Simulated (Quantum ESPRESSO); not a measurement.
**SrFeO3: parallel moments in the primitive cell**

Aim: the moments that SrFeO3 holds when they start parallel.

Program: Quantum ESPRESSO 7.5. Level of theory: PBE with U = 2.7 eV on Fe d (ortho-atomic projectors); plane waves with GBRV 1.5 PBE potentials, no spin-orbit coupling. Results are calculated unless marked as measured.

## (1) Starting point

The structure is cubic, space group Pm-3m (No. 221). The conventional cell has a = 3.829 Å, b = 3.829 Å, c = 3.829 Å, α = 90.00°, β = 90.00°, γ = 90.00°. Nearest to Sr lie 12 O at 2.71 Å. Fe has 6 O at 1.91 Å nearest. O has 2 Fe at 1.91 Å and 4 Sr at 2.71 Å nearest. Farther neighbours and most contacts between anions are not listed.

The cell comes from Materials Project 2023-11-01, a database of computed structures, and need not be the stable phase.

## (2) Start 1: ferro +

The signs are those of the starting moments on the seeded atoms, the atoms that are given a moment.

File pw.in:

```
&CONTROL
  calculation = 'scf'
  prefix = 'pwscf'
  outdir = './tmp'
  pseudo_dir = './pseudo'
  disk_io = 'nowf'
/
&SYSTEM
  ibrav = 0
  nat = 5
  ntyp = 3
  ecutwfc = 40
  ecutrho = 280
  nbnd = 33
  occupations = 'smearing'
  smearing = 'fd'
  degauss = 0.00734986
  nspin = 2
  starting_magnetization(1) = 0
  starting_magnetization(2) = 0.25
  starting_magnetization(3) = 0
/
&ELECTRONS
  conv_thr = 1d-08
  electron_maxstep = 150
  mixing_beta = 0.3
/
ATOMIC_SPECIES
Sr     87.6200 sr_pbe_v1.uspp.F.UPF
Fe     55.8450 fe_pbe_v1.5.uspp.F.UPF
O      15.9990 o_pbe_v1.2.uspp.F.UPF
CELL_PARAMETERS bohr
   7.2354094515    0.0000000000    0.0000000000
   0.0000000000    7.2354094515    0.0000000000
   0.0000000000    0.0000000000    7.2354094515
ATOMIC_POSITIONS crystal
Sr      0.0000000000    0.0000000000    0.0000000000
Fe      0.5000000000    0.5000000000    0.5000000000
O       0.0000000000    0.5000000000    0.5000000000
O       0.5000000000    0.0000000000    0.5000000000
O       0.5000000000    0.5000000000    0.0000000000
K_POINTS automatic
6 6 6 0 0 0
HUBBARD {ortho-atomic}
U Fe-3d 2.7000
```

Command:

```sh
$ OMP_NUM_THREADS=1 mpirun -n 2 pw.x -nk 2 -in pw.in > pw.out
```

What it wrote:

```text
Program PWSCF v.7.5 starts

     Message from routine setup:
     using ibrav=0 with symmetry is DISCOURAGED, use correct ibrav instead

     K-points division:     npool     =       2
     Subspace diagonalization in iterative solution of the eigenvalue problem:

     G-vector sticks info
     --------------------
     sticks:   dense  smooth     PW     G-vecs:    dense   smooth      PW
     Sum        1177     673    213                30047    13037    2301

     Using Slab Decomposition

     bravais-lattice index     =            0
     lattice parameter (alat)  =       7.2354  a.u.
     unit-cell volume          =     378.7820 (a.u.)^3
     number of atoms/cell      =            5
     number of atomic types    =            3
     number of electrons       =        44.00
     number of Kohn-Sham states=           33
     kinetic-energy cutoff     =      40.0000  Ry
     charge density cutoff     =     280.0000  Ry
     scf convergence threshold =      1.0E-08
     mixing beta               =       0.3000
     number of iterations used =            8  plain     mixing
     Exchange-correlation= SLA  PW   PBE  PBE
                           (   1   4   3   4   0   0   0)
     Hubbard projectors: ortho-atomic
     Hubbard parameters of DFT+U (Dudarev formulation) in eV:
     U(Fe-3d) =  2.7000

     Internal variables: lda_plus_u =T, lda_plus_u_kind = 0

     Internal variables: orbital_resolved =F, hub_pot_fix =F, apply_U = F

     celldm(1)=   7.235409  celldm(2)=   0.000000  celldm(3)=   0.000000
     celldm(4)=   0.000000  celldm(5)=   0.000000  celldm(6)=   0.000000

     crystal axes: (cart. coord. in units of alat)
               a(1) = (   1.000000   0.000000   0.000000 )
               a(2) = (   0.000000   1.000000   0.000000 )
               a(3) = (   0.000000   0.000000   1.000000 )

     reciprocal axes: (cart. coord. in units 2 pi/alat)
               b(1) = (  1.000000  0.000000  0.000000 )
               b(2) = (  0.000000  1.000000  0.000000 )
               b(3) = (  0.000000  0.000000  1.000000 )

     PseudoPot. # 1 for Sr read from file:
     sr_pbe_v1.uspp.F.UPF
     Pseudo is Ultrasoft + core correction, Zval = 10.0
     Generated by new atomic code, or converted to UPF format
     Using radial grid of  883 points,  6 beta functions with:
                l(1) =   0
                l(2) =   0
                l(3) =   1
                l(4) =   1
                l(5) =   2
                l(6) =   2
     Q(r) pseudized with  6 coefficients,  rinner =    1.400   1.400   1.400
                                                       1.400   1.400

     PseudoPot. # 2 for Fe read from file:
     fe_pbe_v1.5.uspp.F.UPF
     Pseudo is Ultrasoft + core correction, Zval = 16.0
     Generated by new atomic code, or converted to UPF format
     Using radial grid of  861 points,  6 beta functions with:
                l(1) =   0
                l(2) =   0
                l(3) =   1
                l(4) =   1
                l(5) =   2
                l(6) =   2
     Q(r) pseudized with  8 coefficients,  rinner =    1.000   1.000   1.000
                                                       1.000   1.000

     PseudoPot. # 3 for O  read from file:
     o_pbe_v1.2.uspp.F.UPF
     Pseudo is Ultrasoft + core correction, Zval =  6.0
     Generated by new atomic code, or converted to UPF format
     Using radial grid of  737 points,  5 beta functions with:
                l(1) =   0
                l(2) =   0
                l(3) =   1
                l(4) =   1
                l(5) =   2
     Q(r) pseudized with  8 coefficients,  rinner =    0.900   0.900   0.900
                                                       0.900   0.900

     atomic species   valence    mass     pseudopotential
     Sr               10.00    87.62000     Sr( 1.00)
     Fe               16.00    55.84500     Fe( 1.00)
     O                 6.00    15.99900     O ( 1.00)

     Starting magnetic structure
     atomic species   magnetization
     Sr              0.000
     Fe              0.250
     O               0.000

     48 Sym. Ops., with inversion, found

   Cartesian axes

     site n.     atom                  positions (alat units)
         1        Sr     tau(   1) = (   0.0000000   0.0000000   0.0000000  )
         2        Fe     tau(   2) = (   0.5000000   0.5000000   0.5000000  )
         3        O      tau(   3) = (   0.0000000   0.5000000   0.5000000  )
         4        O      tau(   4) = (   0.5000000   0.0000000   0.5000000  )
         5        O      tau(   5) = (   0.5000000   0.5000000   0.0000000  )

     number of k points=    20  Fermi-Dirac smearing, width (Ry)=  0.0073
                       cart. coord. in units 2pi/alat
        k(    1) = (   0.0000000   0.0000000   0.0000000), wk =   0.0046296
        k(    2) = (   0.0000000   0.0000000   0.1666667), wk =   0.0277778
        k(    3) = (   0.0000000   0.0000000   0.3333333), wk =   0.0277778
        k(    4) = (   0.0000000   0.0000000  -0.5000000), wk =   0.0138889
        k(    5) = (   0.0000000   0.1666667   0.1666667), wk =   0.0555556
        [... 15 further k-points ...]

     Dense  grid:    30047 G-vectors     FFT dimensions: (  40,  40,  40)

     Smooth grid:    13037 G-vectors     FFT dimensions: (  30,  30,  30)

     Check: negative core charge=   -0.000023
     Generating pointlists ...
     new r_m :   0.2917 (alat units)  2.1104 (a.u.) for type    1
     new r_m :   0.2063 (alat units)  1.4923 (a.u.) for type    2
     new r_m :   0.2063 (alat units)  1.4923 (a.u.) for type    3

     Initial potential from superposition of free atoms

     starting charge      42.9663, renormalised to      44.0000

     negative rho (up, down):  3.307E-02 3.309E-02

     STARTING HUBBARD OCCUPATIONS:

     =================== HUBBARD OCCUPATIONS ===================
     ------------------------ ATOM    2 ------------------------
     Tr[ns(  2)] (up, down, total) =   5.00000  0.00000  5.00000
     Atomic magnetic moment for atom   2 =   5.00000
     [... lines left out ...]
     Number of occupied Hubbard levels =    5.0000

     Atomic wfc used for Hubbard projectors are orthogonalized

     Starting wfcs are   38 randomized atomic wfcs

     Self-consistent Calculation

     iteration #  1     ecut=    40.00 Ry     beta= 0.30
     Davidson diagonalization with overlap
     ethr =  1.00E-02,  avg # of iterations =  3.7

     =================== HUBBARD OCCUPATIONS ===================
     ------------------------ ATOM    2 ------------------------
     Tr[ns(  2)] (up, down, total) =   4.46556  0.50939  4.97495
     Atomic magnetic moment for atom   2 =   3.95617
     [... lines left out ...]
     Number of occupied Hubbard levels =    4.9750

     negative rho (up, down):  3.285E-02 3.285E-02

     total energy              =    -417.22834368 Ry
     estimated scf accuracy    <       1.35035761 Ry

     total magnetization       =     4.00 Bohr mag/cell
     absolute magnetization    =     4.23 Bohr mag/cell

     iteration #  2     ecut=    40.00 Ry     beta= 0.30
     Davidson diagonalization with overlap
     ethr =  3.07E-03,  avg # of iterations =  1.9

     negative rho (up, down):  3.287E-02 3.285E-02

     total energy              =    -417.26706853 Ry
     estimated scf accuracy    <       2.07899227 Ry

     total magnetization       =     3.35 Bohr mag/cell
     absolute magnetization    =     3.38 Bohr mag/cell

     iteration #  3     ecut=    40.00 Ry     beta= 0.30
     Davidson diagonalization with overlap
     ethr =  3.07E-03,  avg # of iterations =  1.5

     negative rho (up, down):  3.303E-02 3.299E-02

     total energy              =    -417.54054673 Ry
     estimated scf accuracy    <       0.18147197 Ry

     total magnetization       =     4.00 Bohr mag/cell
     absolute magnetization    =     4.15 Bohr mag/cell

     [... further iterations left out ...]

     iteration #  9     ecut=    40.00 Ry     beta= 0.30
     Davidson diagonalization with overlap
     ethr =  5.18E-08,  avg # of iterations =  2.0

     negative rho (up, down):  3.379E-02 3.375E-02

     total energy              =    -417.56187615 Ry
     estimated scf accuracy    <       0.00002223 Ry

     total magnetization       =     4.03 Bohr mag/cell
     absolute magnetization    =     4.16 Bohr mag/cell

     iteration # 10     ecut=    40.00 Ry     beta= 0.30
     Davidson diagonalization with overlap
     ethr =  5.05E-08,  avg # of iterations =  1.3

     negative rho (up, down):  3.380E-02 3.375E-02

     total energy              =    -417.56187840 Ry
     estimated scf accuracy    <       0.00000020 Ry

     total magnetization       =     4.03 Bohr mag/cell
     absolute magnetization    =     4.16 Bohr mag/cell

     iteration # 11     ecut=    40.00 Ry     beta= 0.30
     Davidson diagonalization with overlap
     ethr =  4.63E-10,  avg # of iterations =  2.9

     negative rho (up, down):  3.380E-02 3.375E-02

     total energy              =    -417.56187858 Ry
     estimated scf accuracy    <       0.00000012 Ry

     total magnetization       =     4.03 Bohr mag/cell
     absolute magnetization    =     4.16 Bohr mag/cell

     iteration # 12     ecut=    40.00 Ry     beta= 0.30
     Davidson diagonalization with overlap
     ethr =  2.65E-10,  avg # of iterations =  1.4

     negative rho (up, down):  3.380E-02 3.375E-02

     Magnetic moment per site  (integrated on atomic sphere of radius R)
     atom   1 (R=0.292)  charge=  7.5397  magn=  0.0074
     atom   2 (R=0.206)  charge= 12.8107  magn=  3.3161
     atom   3 (R=0.206)  charge=  5.2839  magn=  0.1122
     atom   4 (R=0.206)  charge=  5.2839  magn=  0.1122
     atom   5 (R=0.206)  charge=  5.2839  magn=  0.1122

     End of self-consistent calculation

     =================== HUBBARD OCCUPATIONS ===================
     ------------------------ ATOM    2 ------------------------
     Tr[ns(  2)] (up, down, total) =   4.68288  1.09917  5.78205
     Atomic magnetic moment for atom   2 =   3.58371
     [... lines left out ...]
     Number of occupied Hubbard levels =    5.7820

     [... lines left out ...]
     the Fermi energy is    10.8491 ev

!    total energy              =    -417.56187865 Ry
     estimated scf accuracy    <          1.3E-09 Ry
     smearing contrib. (-TS)   =      -0.00155544 Ry
     internal energy E=F+TS    =    -417.56032321 Ry

     The total energy is F=E-TS. E is the sum of the following terms:
     one-electron contribution =    -202.24078579 Ry
     hartree contribution      =     125.58065433 Ry
     xc contribution           =     -69.57971085 Ry
     ewald contribution        =    -271.43107296 Ry
     Hubbard energy            =       0.11059206 Ry

     total magnetization       =     4.03 Bohr mag/cell
     absolute magnetization    =     4.16 Bohr mag/cell

     convergence has been achieved in  12 iterations

=------------------------------------------------------------------------------=
   JOB DONE.
=------------------------------------------------------------------------------=
```

Wall time 41 s (2 MPI ranks of Arm Neoverse N1, shared host); peak memory 0.31 GiB.

Spin moment in the atom's sphere by atom:

| atom | spin moment in the atom's sphere (μB) |
| --- | --- |
| Sr1 | 0.01 |
| Fe2 | 3.32 |
| O3 | 0.11 |
| O4 | 0.11 |
| O5 | 0.11 |

Read from the output:

| Quantity | Value |
| --- | --- |
| smearing term TS | 0.02116 eV |
| magnetization | 4.027 μB |
| absolute magnetization | 4.159 μB |
| final state | ferromagnetic |

Spin density in the ac plane at fractional y = 0.500, with atoms of Fe and O within 0.2 Å of it.

Ten even steps from '_' (-0.1 e/Å³) to '@' (7.8 e/Å³), each cell a mean:
```
____________________________
____________________________
____________________________
____________________________
____________....____________
__________..==++--__________
__________::##@@++..________
__________..++##==..________
____________..::..__________
____________________________
____________________________
____________________________
____________________________
____________________________
```
Columns run along a (3.8 Å), rows up along c (3.8 Å). Atoms in or near the plane, at fractional coordinates: Fe at (0.50, 0.50), O at (0.00, 0.50), O at (0.50, 0.00).

Valence density in the ac plane at fractional y = 0.500, with atoms of Fe and O within 0.2 Å of it. It is the smooth field of the valence electrons, not physical close to the nuclei.

Ten steps, logarithmic in the rise over the least value, from '0' (0 e/Å³) to '9' (21 e/Å³), each cell a mean:
```
00013567642100
00012455531000
11001233321001
22111233321112
54322466532234
76423699853356
76534799963357
76433799963356
55322577642245
32211234321123
11111233221011
00012345431000
00012566642100
00013577752100
```
Columns run along a (3.8 Å), rows up along c (3.8 Å). Atoms in or near the plane, at fractional coordinates: Fe at (0.50, 0.50), O at (0.00, 0.50), O at (0.50, 0.00).

## (3) Run 2 (no spin polarisation)

pw.in: that of step 2 with these lines changed.

```diff
@@ -13,3 +13,3 @@
   ecutrho = 280
-  nbnd = 33
+  nbnd = 31
   occupations = 'smearing'
@@ -17,6 +17,2 @@
   degauss = 0.00734986
-  nspin = 2
-  starting_magnetization(1) = 0
-  starting_magnetization(2) = 0.25
-  starting_magnetization(3) = 0
 /
```

What it wrote:

```text
[banner, memory and clock lines left out]
Program PWSCF v.7.5 starts

     Message from routine setup:
     using ibrav=0 with symmetry is DISCOURAGED, use correct ibrav instead

     bravais-lattice index     =            0
     lattice parameter (alat)  =       7.2354  a.u.
     unit-cell volume          =     378.7820 (a.u.)^3
     number of atoms/cell      =            5
     number of atomic types    =            3
     number of electrons       =        44.00
     number of Kohn-Sham states=           31
     kinetic-energy cutoff     =      40.0000  Ry
     charge density cutoff     =     280.0000  Ry
     scf convergence threshold =      1.0E-08
     mixing beta               =       0.3000
     number of iterations used =            8  plain     mixing
     Exchange-correlation= SLA  PW   PBE  PBE
                           (   1   4   3   4   0   0   0)
     Hubbard projectors: ortho-atomic
     Hubbard parameters of DFT+U (Dudarev formulation) in eV:
     U(Fe-3d) =  2.7000

     Internal variables: lda_plus_u =T, lda_plus_u_kind = 0

     Internal variables: orbital_resolved =F, hub_pot_fix =F, apply_U = F

     celldm(1)=   7.235409  celldm(2)=   0.000000  celldm(3)=   0.000000
     celldm(4)=   0.000000  celldm(5)=   0.000000  celldm(6)=   0.000000

     crystal axes: (cart. coord. in units of alat)
               a(1) = (   1.000000   0.000000   0.000000 )
               a(2) = (   0.000000   1.000000   0.000000 )
               a(3) = (   0.000000   0.000000   1.000000 )

     reciprocal axes: (cart. coord. in units 2 pi/alat)
               b(1) = (  1.000000  0.000000  0.000000 )
               b(2) = (  0.000000  1.000000  0.000000 )
               b(3) = (  0.000000  0.000000  1.000000 )

     PseudoPot. # 1 for Sr read from file:
     sr_pbe_v1.uspp.F.UPF
     Pseudo is Ultrasoft + core correction, Zval = 10.0

     PseudoPot. # 2 for Fe read from file:
     fe_pbe_v1.5.uspp.F.UPF
     Pseudo is Ultrasoft + core correction, Zval = 16.0

     PseudoPot. # 3 for O  read from file:
     o_pbe_v1.2.uspp.F.UPF
     Pseudo is Ultrasoft + core correction, Zval =  6.0

     atomic species   valence    mass     pseudopotential
     Sr               10.00    87.62000     Sr( 1.00)
     Fe               16.00    55.84500     Fe( 1.00)
     O                 6.00    15.99900     O ( 1.00)

     48 Sym. Ops., with inversion, found

   Cartesian axes

     site n.     atom                  positions (alat units)
         1        Sr     tau(   1) = (   0.0000000   0.0000000   0.0000000  )
         2        Fe     tau(   2) = (   0.5000000   0.5000000   0.5000000  )
         3        O      tau(   3) = (   0.0000000   0.5000000   0.5000000  )
         4        O      tau(   4) = (   0.5000000   0.0000000   0.5000000  )
         5        O      tau(   5) = (   0.5000000   0.5000000   0.0000000  )

     number of k points=    20  Fermi-Dirac smearing, width (Ry)=  0.0073
                       cart. coord. in units 2pi/alat
        k(    1) = (   0.0000000   0.0000000   0.0000000), wk =   0.0092593
        k(    2) = (   0.0000000   0.0000000   0.1666667), wk =   0.0555556
        k(    3) = (   0.0000000   0.0000000   0.3333333), wk =   0.0555556
        k(    4) = (   0.0000000   0.0000000  -0.5000000), wk =   0.0277778
        k(    5) = (   0.0000000   0.1666667   0.1666667), wk =   0.1111111
        [... 15 further k-points ...]

     Dense  grid:    30047 G-vectors     FFT dimensions: (  40,  40,  40)

     Smooth grid:    13037 G-vectors     FFT dimensions: (  30,  30,  30)

     Check: negative core charge=   -0.000023

     Initial potential from superposition of free atoms

     starting charge      42.9663, renormalised to      44.0000

     negative rho (up, down):  6.616E-02 0.000E+00

     STARTING HUBBARD OCCUPATIONS:

     =================== HUBBARD OCCUPATIONS ===================
     ------------------------ ATOM    2 ------------------------
     Tr[ns(  2)] =   5.00000
     [... lines left out ...]
     Number of occupied Hubbard levels =    5.0000

     Atomic wfc used for Hubbard projectors are orthogonalized

     Starting wfcs are   38 randomized atomic wfcs

     Self-consistent Calculation

     iteration #  1     ecut=    40.00 Ry     beta= 0.30
     Davidson diagonalization with overlap
     ethr =  1.00E-02,  avg # of iterations =  2.4

     =================== HUBBARD OCCUPATIONS ===================
     ------------------------ ATOM    2 ------------------------
     Tr[ns(  2)] =   5.31289
     [... lines left out ...]
     Number of occupied Hubbard levels =    5.3129

     negative rho (up, down):  6.569E-02 0.000E+00

     total energy              =    -417.13831631 Ry
     estimated scf accuracy    <       1.10681167 Ry

     iteration #  2     ecut=    40.00 Ry     beta= 0.30
     Davidson diagonalization with overlap
     ethr =  2.52E-03,  avg # of iterations =  2.0

     negative rho (up, down):  6.571E-02 0.000E+00

     total energy              =    -416.92791512 Ry
     estimated scf accuracy    <       5.68270240 Ry

     [... further iterations left out ...]

     iteration # 11     ecut=    40.00 Ry     beta= 0.30
     Davidson diagonalization with overlap
     ethr =  2.06E-09,  avg # of iterations =  1.0

     negative rho (up, down):  6.751E-02 0.000E+00

     total energy              =    -417.42368703 Ry
     estimated scf accuracy    <       0.00000015 Ry

     iteration # 12     ecut=    40.00 Ry     beta= 0.30
     Davidson diagonalization with overlap
     ethr =  3.33E-10,  avg # of iterations =  1.1

     negative rho (up, down):  6.751E-02 0.000E+00

     End of self-consistent calculation

     =================== HUBBARD OCCUPATIONS ===================
     ------------------------ ATOM    2 ------------------------
     Tr[ns(  2)] =   6.11219
     [... lines left out ...]
     Number of occupied Hubbard levels =    6.1122
     [... lines left out ...]
     the Fermi energy is    10.5583 ev

!    total energy              =    -417.42368729 Ry
     estimated scf accuracy    <          4.8E-10 Ry
     smearing contrib. (-TS)   =      -0.01749259 Ry
     internal energy E=F+TS    =    -417.40619470 Ry

     The total energy is F=E-TS. E is the sum of the following terms:
     one-electron contribution =    -203.30312826 Ry
     hartree contribution      =     126.44071049 Ry
     xc contribution           =     -69.29547785 Ry
     ewald contribution        =    -271.43107296 Ry
     Hubbard energy            =       0.18277388 Ry

     convergence has been achieved in  12 iterations
```

Elapsed: 22 s, on 2 MPI ranks; peak memory 0.23 GiB.

This step gave:

| Property | Result |
| --- | --- |
| smearing term TS | 0.2380 eV |
| final state | non-magnetic (no spin polarisation) |

[end of part 1 of 2]

[Logs and program files are shortened in this print: banners, set-up blocks, solver, clock and traceback lines can be left out without a mark of their own.]

[Logs are printed without paths, hosts, clocks, repeated set-up lines and the standing remarks that a program may print on its own settings, such as how far it seeks lower states.]

[Hosts, paths, dates, database ids (printed as entryN), source tags and the programs' standing remarks are cut or masked in the printed files.]

[Where a cell is said to come from a database of computed structures, the database is the Materials Project.]
